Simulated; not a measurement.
## TeWSe (model structure) sheet: optical absorption

Aim: how much light one layer of TeWSe (model structure) absorbs, and at which energies. The structure is a model built here, which may or may not match a known phase.

Calculated with an electronic-structure code; DFT, PBE, plane-wave PAW, default files, scalar-relativistic, independent-particle optical response without local fields.

## (1) The structure

The cell holds 3 atoms: 1 W, 1 Te and 1 Se. Its edges and angles: a = 3.429 Å, b = 3.429 Å, c = 30.708 Å, α = 90.0°, β = 90.0°, γ = 120.0°. The Te of the upper face replaced by Se in a single layer of Te2W. Vacuum lies along c. The height across the vacuum is the one that the program set for its solve, not the one typed.

## (2) Relaxation

Spectra hang on bond lengths, so the cell is first brought to its minimum.

This step: DFT, PBE, plane-wave PAW, default files, scalar-relativistic, relaxation.

The input, input.yaml:

```yaml
crystal:
  lattice:
    - [3.42890191, 0.0, 0.0]
    - [-1.71445096, 2.96951616, 0.0]
    - [0.0, 0.0, 19.58657358]
  atoms:
    - { symbol: W, position: [0.66666667, 0.33333333, 0.5] }
    - { symbol: Te, position: [0.0, 0.0, 0.41182941] }
    - { symbol: Se, position: [0.0, 0.0, 0.58817059] }
  periodic: [true, true, false]
kpoints:
  mp_grid: { grid: [9, 9, 1] }
scf:
  occupations: { method: fermi_dirac, width: 0.05 }
hamiltonian:
  xc: pbe
  pseudopotentials: { kind: paw }
output:
  forces: true
  stress: true
relax:
  f_tol: 0.02
  max_steps: 50
  cell: {}
```

Launch:

```console
$ dft run input.yaml --threads 4 --pin off --max-ram 8192MiB --backend cpu --events-out ev --progress --plain --runs-dir out
```

Numbers of over 12 decimals in the logs are rounded to 6 here.

Output:

```text
Warning: crystal.periodic: the lattice vector that does not repeat stood 0.000° off the slab's normal, 19.587 Å along it as the deck builds it. The run solves the slab on a vector along the normal, 30.708 Å long, with every atom where it was (on the deck's vector they left 16.13 Å outside them, and the widest stretch free of ions among them is 1.73 Å). A fractional position that the run reports is one of the run's ce [...]
crystal.periodic: the lattice vector that does not repeat stood 0.000° off the slab's normal, 19.587 Å along it as the deck builds it. The run solves the slab on a vector along the normal, 30.708 Å long, with every atom where it was (on the deck's vector they left 16.13 Å outside them, and the widest stretch free of ions among them is 1.73 Å). A fractional position that the run reports is one of the run's cell, which [...]
Engine: dft, x86_64-unknown-linux-gnu
Pseudopotentials: kind: paw
Pseudopotential: W, paw, valence charge 14, recommended cutoff 420 eV (normal), W.paw
Pseudopotential: Te, paw, valence charge 16, recommended cutoff 420 eV (normal), Te.paw
Pseudopotential: Se, paw, valence charge 16, recommended cutoff 420 eV (normal), Se.paw
Functional definition: PBE
  parameter kappa = 0.804
  parameter beta = 0.066725
  exchange = pbe_x(kappa = kappa, mu = beta*pi^2/3)
  correlation = pbe_c(beta = beta)
Crystal: 3 atoms, lattice volume = 312.673 Å³
Basis set: ecut = 420 eV, 6091 PW (Γ), exchange–correlation on 48×48×432 points (8 copies of the dense FFT grid, shifted against one another)
Bands: 28, of which v1, the nominal top of the filled ones, is band 23 counted from 1 (22 counted from 0)
Symmetry: 6 space group operations
Space group: P3m1 (ITA 156), of the structure as read, at distance tolerance 6.8e-5 Å
k-points: 12 of 81 (time reversal used)
Non-local potential: W, projectors of the file, l = 0: 3, l = 1: 2, l = 2: 2, l = 3: 1
Non-local potential: Te, projectors of the file, l = 0: 2, l = 1: 2, l = 2: 2, l = 3: 2
Non-local potential: Se, projectors of the file, l = 0: 2, l = 1: 2, l = 2: 3, l = 3: 1
PAW form: soft (Blöchl's): semilocal exchange-correlation on the pseudo side does not see the compensation charge
PAW one-centre angular grid: W, 590 points (default); XC on 64 Gauss nodes
PAW one-centre angular grid: Te, 590 points (default); XC on 64 Gauss nodes
PAW one-centre angular grid: Se, 590 points (default); XC on 64 Gauss nodes
Initial density: superposition of atomic densities (neutral atoms: chi_scale 0, normalization atom), corrected by the library's trained network
Initial wavefunctions: pseudopotential atomic-orbital guess
Functional: x = pbe(κ = 0.804, μ = 0.219515), c = pbe(β = 0.066725)
SCF iter   1: F=—  HF=-22834.484368 eV  |F-HF|=—  |Δ(HF+E_count)|=         —  Δρ=2.23e-3  dr2=1.42e-2  ethr=1.77e-3  ⟨swp⟩=15.8  Hψ=2449  notcnv=0
preconditioner: auto → Resta (q_TF=auto, 1.982 Å⁻¹)  ε∞=2.2  [insulator: Δε(μ)=1.298 eV  Ē_g=8.133 eV  σ=0.050 eV  W_gap=1.00  n_scr=18 (ndim 8)  ℏωp=8.9 eV  f_vac=0.760  D(μ)=0.00/eV (n_scr^D=0)  ε∞_Penn≈2.2  vacuum switching on, ρ_ref=4.8e-3 e/Å³]
SCF iter   2: F=—  HF=-22834.493489 eV  |F-HF|=—  |Δ(HF+E_count)|=   9.12e-3  Δρ=1.32e-3  dr2=2.70e-2  ethr=3.09e-5  ⟨swp⟩=3.8  Hψ=948  notcnv=0  defer=2
SCF iter   3: F=—  HF=-22834.493023 eV  |F-HF|=—  |Δ(HF+E_count)|=   4.66e-4  Δρ=9.69e-4  dr2=8.50e-3  ethr=3.09e-5  ⟨swp⟩=2.9  Hψ=562  notcnv=0  defer=2
SCF iter   4: F=—  HF=-22834.493594 eV  |F-HF|=—  |Δ(HF+E_count)|=   5.71e-4  Δρ=4.86e-4  dr2=1.61e-3  ethr=1.85e-5  ⟨swp⟩=2.5  Hψ=447  notcnv=0  defer=2
SCF iter   5: F=—  HF=-22834.493675 eV  |F-HF|=—  |Δ(HF+E_count)|=   8.08e-5  Δρ=1.40e-4  dr2=1.14e-4  ethr=3.51e-6  ⟨swp⟩=3.1  Hψ=509  notcnv=0  defer=2
SCF iter   6: F=—  HF=-22834.493693 eV  |F-HF|=—  |Δ(HF+E_count)|=   1.84e-5  Δρ=4.64e-5  dr2=6.68e-6  ethr=2.49e-7  ⟨swp⟩=3.0  Hψ=545  notcnv=0  defer=2
SCF iter   7: F=—  HF=-22834.493673 eV  |F-HF|=—  |Δ(HF+E_count)|=   1.99e-5  Δρ=1.08e-5  dr2=5.58e-7  ethr=1.45e-8  ⟨swp⟩=3.3  Hψ=661  notcnv=0  defer=2
SCF iter   8: F=-22834.493674 eV  HF=-22834.493674 eV  |F-HF|=3.29e-8  |Δ(HF+E_count)|=   7.60e-7  Δρ=3.79e-6  dr2=6.55e-8  ethr=2.17e-10  ⟨swp⟩=5.2  Hψ=1855  notcnv=0
SCF 1 converged in 8 iterations: F = -22834.493674 eV  dr2 = 6.55e-8
  greatest PAW one-centre occupation: 1.000 electrons in one spin orbital (limit 2), on the Se atom at site 2 (counted from 0), in its partial waves of l = 2
relax step   1: F+E_penalty+E_count = -22834.49367419 eV  Δ(F+E_penalty+E_count) = +0.000e0 eV  max|allowed force component| = 3.302e0 eV/Å  Δτ_max = 0.0000 Å  P = +1.980 N/m  Ω = 312.673 Å³  fix = [c, alpha, beta]  reactions: c +0.000 N/m  (8 SCF iters, dr2 threshold 1.00e-7 eV, accepted)
Crystal: 3 atoms, lattice volume = 314.757 Å³
Basis set: ecut = 420 eV, 6115 PW (Γ), exchange–correlation on 48×48×432 points (8 copies of the dense FFT grid, shifted against one another)
Initial density: handed on by an earlier stage of this run
Initial wavefunctions: those handed on with the density
iter 1 solved again at ethr=5.46e-4 eV; its pass at ethr=3.10e-3 eV (dr2=2.51e-1 eV) is discarded
SCF iter   1: F=—  HF=-22834.409891 eV  |F-HF|=—  |Δ(HF+E_count)|=         —  Δρ=5.46e-3  dr2=2.47e-1  ethr=5.46e-4  ⟨swp⟩=1.8  Hψ=2522  notcnv=0
preconditioner: auto → Resta (q_TF=auto, 1.980 Å⁻¹)  ε∞=2.3  [insulator: Δε(μ)=0.979 eV  Ē_g=7.929 eV  σ=0.050 eV  W_gap=1.00  n_scr=18 (ndim 8)  ℏωp=8.9 eV  f_vac=0.754  D(μ)=0.00/eV (n_scr^D=0)  ε∞_Penn≈2.3  vacuum switching on, ρ_ref=4.6e-3 e/Å³]
SCF iter   2: F=—  HF=-22834.427559 eV  |F-HF|=—  |Δ(HF+E_count)|=   1.77e-2  Δρ=4.09e-3  dr2=5.98e-1  ethr=5.37e-4  ⟨swp⟩=4.2  Hψ=641  notcnv=0  recentre
SCF iter   3: F=—  HF=-22834.388946 eV  |F-HF|=—  |Δ(HF+E_count)|=   3.86e-2  Δρ=3.26e-3  dr2=9.97e-2  ethr=5.37e-4  ⟨swp⟩=3.8  Hψ=660  notcnv=0  defer=1
SCF iter   4: F=—  HF=-22834.381027 eV  |F-HF|=—  |Δ(HF+E_count)|=   7.92e-3  Δρ=1.50e-3  dr2=1.22e-2  ethr=2.17e-4  ⟨swp⟩=2.9  Hψ=543  notcnv=0  defer=1
SCF iter   5: F=—  HF=-22834.380427 eV  |F-HF|=—  |Δ(HF+E_count)|=   6.00e-4  Δρ=3.62e-4  dr2=3.37e-4  ethr=2.65e-5  ⟨swp⟩=2.2  Hψ=474  notcnv=0  defer=1
SCF iter   6: F=—  HF=-22834.380449 eV  |F-HF|=—  |Δ(HF+E_count)|=   2.27e-5  Δρ=9.99e-5  dr2=4.92e-5  ethr=7.33e-7  ⟨swp⟩=3.3  Hψ=652  notcnv=0  defer=1
SCF iter   7: F=—  HF=-22834.380446 eV  |F-HF|=—  |Δ(HF+E_count)|=   2.80e-6  Δρ=2.31e-5  dr2=2.36e-6  ethr=1.07e-7  ⟨swp⟩=2.8  Hψ=519  notcnv=0  defer=1
[...]
SCF iter   2: F=—  HF=-22834.701794 eV  |F-HF|=—  |Δ(HF+E_count)|=   2.06e-3  Δρ=1.91e-3  dr2=1.01e-1  ethr=1.10e-4  ⟨swp⟩=3.8  Hψ=628  notcnv=0
SCF iter   3: F=—  HF=-22834.693970 eV  |F-HF|=—  |Δ(HF+E_count)|=   7.82e-3  Δρ=1.17e-3  dr2=1.04e-2  ethr=1.10e-4  ⟨swp⟩=3.5  Hψ=598  notcnv=0
SCF iter   4: F=—  HF=-22834.693286 eV  |F-HF|=—  |Δ(HF+E_count)|=   6.85e-4  Δρ=6.54e-4  dr2=3.84e-3  ethr=2.26e-5  ⟨swp⟩=2.8  Hψ=572  notcnv=0
SCF iter   5: F=—  HF=-22834.692883 eV  |F-HF|=—  |Δ(HF+E_count)|=   4.02e-4  Δρ=1.81e-4  dr2=8.12e-5  ethr=8.36e-6  ⟨swp⟩=2.8  Hψ=498  notcnv=0  defer=1
SCF iter   6: F=—  HF=-22834.692864 eV  |F-HF|=—  |Δ(HF+E_count)|=   1.89e-5  Δρ=6.40e-5  dr2=2.63e-5  ethr=1.76e-7  ⟨swp⟩=3.9  Hψ=684  notcnv=0  defer=1
SCF iter   7: F=—  HF=-22834.692860 eV  |F-HF|=—  |Δ(HF+E_count)|=   4.73e-6  Δρ=1.66e-5  dr2=3.12e-6  ethr=5.72e-8  ⟨swp⟩=2.7  Hψ=482  notcnv=0  defer=1
SCF iter   8: F=—  HF=-22834.692856 eV  |F-HF|=—  |Δ(HF+E_count)|=   3.41e-6  Δρ=8.32e-6  dr2=6.87e-7  ethr=6.78e-9  ⟨swp⟩=2.6  Hψ=561  notcnv=0  defer=1
SCF iter   9: F=—  HF=-22834.692856 eV  |F-HF|=—  |Δ(HF+E_count)|=   3.82e-8  Δρ=1.06e-6  dr2=5.33e-9  ethr=1.49e-9  ⟨swp⟩=3.0  Hψ=480  notcnv=0  defer=1
SCF iter  10: F=—  HF=-22834.692856 eV  |F-HF|=—  |Δ(HF+E_count)|=   2.74e-9  Δρ=3.05e-7  dr2=3.77e-10  ethr=1.16e-11  ⟨swp⟩=3.8  Hψ=717  notcnv=0  defer=1
SCF iter  11: F=—  HF=-22834.692856 eV  |F-HF|=—  |Δ(HF+E_count)|=  8.22e-10  Δρ=8.05e-8  dr2=2.63e-11  ethr=1.00e-12  ⟨swp⟩=3.9  Hψ=791  notcnv=0  defer=1
SCF iter  12: F=—  HF=-22834.692856 eV  |F-HF|=—  |Δ(HF+E_count)|=  2.55e-11  Δρ=3.31e-8  dr2=1.89e-11  ethr=1.00e-12  ⟨swp⟩=9.8  Hψ=2015  notcnv=0
SCF iter  13: F=-22834.692856 eV  HF=-22834.692856 eV  |F-HF|=1.16e-10  |Δ(HF+E_count)|=  6.91e-11  Δρ=1.36e-8  dr2=2.73e-12  ethr=1.00e-12  ⟨swp⟩=8.0  Hψ=1569  notcnv=0
SCF 3 converged in 13 iterations: F = -22834.692856 eV  dr2 = 2.73e-12
relax step   3: F+E_penalty+E_count = -22834.69285608 eV  Δ(F+E_penalty+E_count) = -1.992e-1 eV  max|allowed force component| = 5.618e-1 eV/Å  Δτ_max = 0.0958 Å  P = -0.962 N/m  Ω = 315.207 Å³  energy of the carried Pulay correction = -1.097e-4 eV  fix = [c, alpha, beta]  reactions: c -0.000 N/m  (13 SCF iters, accepted)
[...]
relax step   4: F+E_penalty+E_count = -22834.70514011 eV  Δ(F+E_penalty+E_count) = -1.228e-2 eV  max|allowed force component| = 1.513e-1 eV/Å  Δτ_max = 0.0321 Å  P = -0.297 N/m  Ω = 315.906 Å³  energy of the carried Pulay correction = -1.399e-4 eV  fix = [c, alpha, beta]  reactions: c -0.000 N/m  (7 SCF iters, dr2 threshold 3.00e-7 eV, accepted)
[...]
relax step   5: F+E_penalty+E_count = -22834.70620239 eV  Δ(F+E_penalty+E_count) = -1.062e-3 eV  max|allowed force component| = 5.131e-2 eV/Å  Δτ_max = 0.0087 Å  P = +0.074 N/m  Ω = 313.740 Å³  energy of the carried Pulay correction = -4.634e-5 eV  fix = [c, alpha, beta]  reactions: c +0.000 N/m  (7 SCF iters, dr2 threshold 3.00e-7 eV, accepted)
[...]
relax step   6: F+E_penalty+E_count = -22834.70627734 eV  Δ(F+E_penalty+E_count) = -7.495e-5 eV  max|allowed force component| = 3.480e-4 eV/Å  Δτ_max = 0.0020 Å  P = -0.002 N/m  Ω = 314.190 Å³  energy of the carried Pulay correction = -6.583e-5 eV  fix = [c, alpha, beta]  reactions: c -0.000 N/m  (5 SCF iters, dr2 threshold 1.65e-7 eV, accepted)
Initial wavefunctions: pseudopotential atomic-orbital guess (no wavefunctions were taken with the density)
iter 1 solved again at ethr=2.48e-7 eV; its pass at ethr=3.10e-3 eV (dr2=1.14e-4 eV) is discarded
SCF iter   1: F=—  HF=-22834.704576 eV  |F-HF|=—  |Δ(HF+E_count)|=         —  Δρ=6.62e-5  dr2=3.87e-7  ethr=2.48e-7  ⟨swp⟩=6.2  Hψ=3839  notcnv=0
preconditioner: auto → Resta (q_TF=auto, 1.981 Å⁻¹)  ε∞=2.2  [insulator: Δε(μ)=1.351 eV  Ē_g=8.033 eV  σ=0.050 eV  W_gap=1.00  n_scr=18 (ndim 8)  ℏωp=8.9 eV  f_vac=0.758  D(μ)=0.00/eV (n_scr^D=0)  ε∞_Penn≈2.2  vacuum switching on, ρ_ref=4.7e-3 e/Å³]
SCF iter   2: F=—  HF=-22834.705665 eV  |F-HF|=—  |Δ(HF+E_count)|=   1.09e-3  Δρ=3.32e-5  dr2=1.70e-7  ethr=8.41e-10  ⟨swp⟩=4.6  Hψ=902  notcnv=0
SCF iter   3: F=—  HF=-22834.706177 eV  |F-HF|=—  |Δ(HF+E_count)|=   5.12e-4  Δρ=1.26e-5  dr2=5.42e-7  ethr=3.70e-10  ⟨swp⟩=4.1  Hψ=634  notcnv=0  recentre
SCF iter   4: F=—  HF=-22834.706335 eV  |F-HF|=—  |Δ(HF+E_count)|=   1.58e-4  Δρ=1.49e-6  dr2=9.38e-9  ethr=3.70e-10  ⟨swp⟩=3.4  Hψ=523  notcnv=0
SCF iter   5: F=—  HF=-22834.706342 eV  |F-HF|=—  |Δ(HF+E_count)|=   6.62e-6  Δρ=3.53e-7  dr2=2.17e-9  ethr=2.04e-11  ⟨swp⟩=3.5  Hψ=588  notcnv=0
SCF iter   6: F=—  HF=-22834.706342 eV  |F-HF|=—  |Δ(HF+E_count)|=   2.41e-7  Δρ=2.34e-7  dr2=2.51e-10  ethr=4.72e-12  ⟨swp⟩=2.8  Hψ=427  notcnv=0
SCF iter   7: F=—  HF=-22834.706342 eV  |F-HF|=—  |Δ(HF+E_count)|=   3.21e-7  Δρ=7.78e-8  dr2=1.96e-11  ethr=1.00e-12  ⟨swp⟩=3.0  Hψ=509  notcnv=0
SCF iter   8: F=-22834.706342 eV  HF=-22834.706342 eV  |F-HF|=7.47e-9  |Δ(HF+E_count)|=   9.53e-8  Δρ=1.67e-8  dr2=1.08e-12  ethr=1.00e-12  ⟨swp⟩=10.4  Hψ=1962  notcnv=0
SCF 7 converged in 8 iterations: F = -22834.706342 eV  dr2 = 1.08e-12
relax step   7: F+E_penalty+E_count = -22834.70634203 eV  Δ(F+E_penalty+E_count) = -6.469e-5 eV  max|allowed force component| = 3.770e-4 eV/Å  Δτ_max = 0.0000 Å  P = -0.003 N/m  Ω = 314.190 Å³  fix = [c, alpha, beta]  reactions: c -0.000 N/m  stress off target by 2.60e-3 N/m on what of the cell is left free  SCF on the basis re-selected at this cell (its energy is not comparable with the rows above)  (8 SCF iters)
basis re-selected at this cell: Δ(F+E_penalty+E_count) = -6.469e-5 eV, ΔP = -0.000 N/m vs the last step (what re-selecting the basis moved, of the pressure what is left beyond the Pulay correction that the steps carried, after the strain that the cell walked since its last selection, with what the two solves' SCF thresholds leave and, on support functions, any second-order correction that the steps lacked; it is no m [...]
SCF converged after 8 iterations
Free energy (F): -22834.706342 eV
Harris-Foulkes:  -22834.706342 eV  (|F-HF|=7.47e-9)
Internal energy: -22834.706342 eV  (E = F + TS)
E sigma→0 (E₀):  -22834.706342 eV
Entropy (-TS):   -0.000000 eV (-0.000 meV/atom)
Fermi energy:    -4.254352 eV
--- Per-component energies (eV) ---
  E_band       = -1530.936529
  E_kinetic    = 749.585986
  E_local      = -114652.139777  (includes V_loc(G=0)·N_el)
  E_nonlocal   = -903.949688
  E_hartree    = 57002.146784
  E_xc         = -495.329898
  E_vxc        = -441.036060  (∫ρ·V_xc dr)
  E_paw        = -15137.142053  (= ΣΔE_a)
  E_vpaw       = -287.689938  (= ΣTr[D̂ρ^β])
  E_aug_tail   = -0.000832  (compensation charges beyond the density's cutoff)
  E_ewald      = 50602.123136
  E_smearing   = -0.000000  (= −TS)
  E_closure    = 0.000000  (closes the sum)
  Σ components = -22834.706342   (vs F -22834.706342, Δ=0.00e0)
--- Forces (eV/Å), atoms counted from 1 ---
  atom   1  W     -0.00000000     0.00000000     0.00006868
  atom   2  Te     0.00000000    -0.00000000     0.00030818
  atom   3  Se     0.00000000    -0.00000000    -0.00037708
  max |Σ_I F_I| component: 2.28e-7 eV/Å
--- 2D stress c σ (N/m, compression-positive) ---
       -0.002603       0.000000       0.000000
        0.000000      -0.002603       0.000000
        0.000000       0.000000      -0.000000
  P = ½ c Tr σ = -0.0026 N/m
--- Relaxed structure (6 steps of the walk, 5 accepted, 1 SCFs on fresh bases) ---
  F+E_penalty+E_count = -22834.70634203 eV   max|allowed force component| = 3.770e-4 eV/Å   (the final SCF, on the basis selected at the relaxed cell)
  cell:  # Å, volume = 314.1903 Å³
    - [3.437213, 2.8937482961989514e-9, 0]
    - [-1.718607, 2.976714, 0]
    - [0, 0, 30.707839]
  atoms:
    - { symbol: W, position: [0.666667, 0.333333, 0.321621] }
    - { symbol: Te, position: [2.0559685587593044e-17, -6.167905696957429e-17, 0.260637] }
    - { symbol: Se, position: [2.0559685587593044e-17, -6.167905696957429e-17, 0.374497] }
```

Wall time 12 s (4 threads of AMD EPYC 9R14 (Zen 4), shared host); peak memory 0.69 GiB.

With the open boundary the program solves in a cell lengthened to 30.7 Å along the normal; volumes below are of that cell.

Relaxation path:

| step | energy less that of the first step (eV) | largest force component (eV/Å) | volume (Å³) |
| --- | --- | --- | --- |
| 1 | 0.0000 | 3.3023 | 312.67 |
| 2 | 0.1132 | 3.4385 | 314.76 |
| 3 | -0.1992 | 0.5618 | 315.21 |
| 4 | -0.2115 | 0.1513 | 315.91 |
| 5 | -0.2125 | 0.0513 | 313.74 |
| 6 | -0.2126 | 0.0003 | 314.19 |
| 7* | -0.2127 | 0.0004 | 314.19 |

Relaxation steps marked * repeat the geometry before them on a plane-wave basis chosen anew for their cell, so energy and pressure can jump there. Relaxation step 2 was tried and not accepted.

The run keeps the 6 symmetry operations that it works with, so distortions that break them were not tested.

| cell as run | before | after | change |
| --- | --- | --- | --- |
| a (Å) | 3.429 | 3.437 | +0.2 % |
| b (Å) | 3.429 | 3.437 | +0.2 % |

The atoms that moved most (Å, along periodic axes as changes of fractional coordinates times the final cell, across vacuum about the mean position):

| atom | dx | dy | dz | length |
| --- | --- | --- | --- | --- |
| W1 | 0.000 | 0.000 | 0.083 | 0.083 |
| Te2 | 0.000 | 0.000 | -0.063 | 0.063 |
| Se3 | 0.000 | 0.000 | -0.020 | 0.020 |

Final coordinates:

```cif
data_structure
_symmetry_space_group_name_H-M 'P 1'
_symmetry_Int_Tables_number 1
_cell_length_a 3.4372
_cell_length_b 3.4372
_cell_length_c 30.7078
_cell_angle_alpha 90.000
_cell_angle_beta 90.000
_cell_angle_gamma 120.000
_cell_volume 314.19
loop_
_atom_site_label
_atom_site_type_symbol
_atom_site_fract_x
_atom_site_fract_y
_atom_site_fract_z
_atom_site_occupancy
W1 W 0.66667 0.33333 0.32162 1
Te2 Te 0.00000 0.00000 0.26064 1
Se3 Se 0.00000 0.00000 0.37450 1
```

The relaxation ends with a largest force component of 3.8e-4 eV/Å.

(Part 1 of 2 ends here.)

[Logs are printed without paths, hosts, clocks, repeated set-up lines and the standing remarks that a program may print on its own settings, such as how far it seeks lower states.]

[Hosts, paths, dates, database ids (printed as entryN), source tags and the programs' standing remarks are cut or masked in the printed files.]
